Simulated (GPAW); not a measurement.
Consider BN (P6_3mc).

```xyz
4
Lattice="2.5360 0.0000 0.0000 -1.2680 2.1962 0.0000 0.0000 0.0000 4.1990" Properties=species:S:1:pos:R:3 pbc="T T T"
N     0.0000    1.4642    3.6741
N     1.2680    0.7321    1.5746
B     0.0000    1.4642    2.0995
B     1.2680    0.7321    0.0000
```

Absorber: atom 3, with 3 N at 1.56 Å and 1 N at 1.57 Å (tetrahedral, site symmetry 3m). Method: GPAW, LDA, full core hole (charged cell), 16-atom cell with 4.9 Å between holes, 6×6×6 k points, dipole transitions, Gaussian full width 0.9 eV up to 4 eV, rising linearly to 3.5 eV at 25 eV.

The database entry behind the starting cell has ideal inner coordinates that were not refined, so it need not match the best structure at ambient conditions.

**Question.** Predict the near-edge structure at the B K edge.

Main maxima up to 21 eV above the zero (height): 2.1 eV (3.54), 5.7 eV (0.98) and 18.9 eV (0.75). A K edge sees empty p states; a tetrahedral site has σ* states alone, so there is no π* peak. The total-energy difference plus the lowest empty eigenvalue puts the zero at 195.81 eV. One term is added: -5.56 eV, since the hole is spin-paired here and a spin-polarised one costs that much less in the free atom (computed apart). The photon energy is then 190.25 eV. The functional and the charged cell's background leave an error in such absolute values: in the free atom LDA prices this hole 2.2 eV below PBE (computed apart), and PBE is itself good to a few eV.

The B K spectrum (energy from the lowest empty level; intensity scaled to a mean of 1 over the first 20 eV; polarised curves are means over the symmetry-equivalent atoms):

```csv
E (eV),isotropic,ε ⊥ c,ε ∥ c
-2.0,0.00,0.00,0.00
-1.4,0.00,0.00,0.00
-0.8,0.00,0.00,0.00
-0.2,0.14,0.16,0.09
0.4,1.33,1.46,1.06
1.0,2.88,3.15,2.35
1.6,3.19,2.80,3.96
2.2,3.50,2.73,5.02
2.8,2.45,2.45,2.43
3.4,2.07,2.28,1.66
4.0,1.69,1.75,1.57
4.6,1.03,1.03,1.01
5.2,0.93,0.93,0.91
5.8,0.98,1.09,0.75
6.4,0.91,1.08,0.59
7.0,0.82,0.94,0.58
7.6,0.68,0.74,0.55
8.2,0.57,0.61,0.49
8.8,0.54,0.58,0.47
9.4,0.56,0.61,0.48
10.0,0.57,0.62,0.47
10.6,0.54,0.59,0.44
11.2,0.47,0.50,0.39
11.8,0.36,0.37,0.34
12.4,0.28,0.27,0.29
13.0,0.26,0.25,0.29
13.6,0.32,0.30,0.37
14.2,0.44,0.40,0.51
14.8,0.54,0.48,0.65
15.4,0.59,0.52,0.73
16.0,0.59,0.52,0.74
16.6,0.58,0.51,0.73
17.2,0.61,0.53,0.76
17.8,0.67,0.59,0.83
18.4,0.73,0.66,0.87
19.0,0.75,0.69,0.86
19.6,0.71,0.67,0.77
20.2,0.63,0.62,0.65
20.8,0.54,0.55,0.52
21.4,0.47,0.50,0.42
22.0,0.42,0.46,0.35
```

The holes are only 4.9 Å apart, so the shape is probably not converged with cell size; no larger cell was run here. The mesh is coarse (0.27 Å⁻¹ between points), so small maxima may be mesh ripples. Lifetime broadening is put in by hand, and intensities beyond about 20 eV depend on it and on the partial waves; weight that the partial waves miss at high energy is lost. The structure is a published determination, not relaxed.

Run times and hardware (GPAW, LDA, BN, cutoff 500 eV), all on 4 MPI ranks of Arm Neoverse V2, shared host:

| run | atoms | k-mesh | spectrum's k-mesh | empty bands | core hole | wall time |
| --- | --- | --- | --- | --- | --- | --- |
| SCF | 4 | 11×11×6 | – | – | – | 9.1 s |
| core-level spectrum | 16 | 5×5×5 | 6×6×6 | 59 | FCH | 2.6 min |

[Banner, clock and machine lines of the logs are left out without a mark of their own.]

[Logs are printed without paths, hosts, clocks, repeated set-up lines and the standing remarks that a program may print on its own settings, such as how far it seeks lower states.]

[Hosts, paths, dates, database ids (printed as entryN), source tags and the programs' standing remarks are cut or masked in the printed files.]

[Lists of maxima count a maximum above −3 eV only where it reaches 4 % of the highest in the window and stands out from its surroundings by 2 % of it (1.5 % where it reaches 55 %); shoulders and weaker maxima are passed over, and of the rest the first, up to two pre-edge ones and the few strongest are named.]
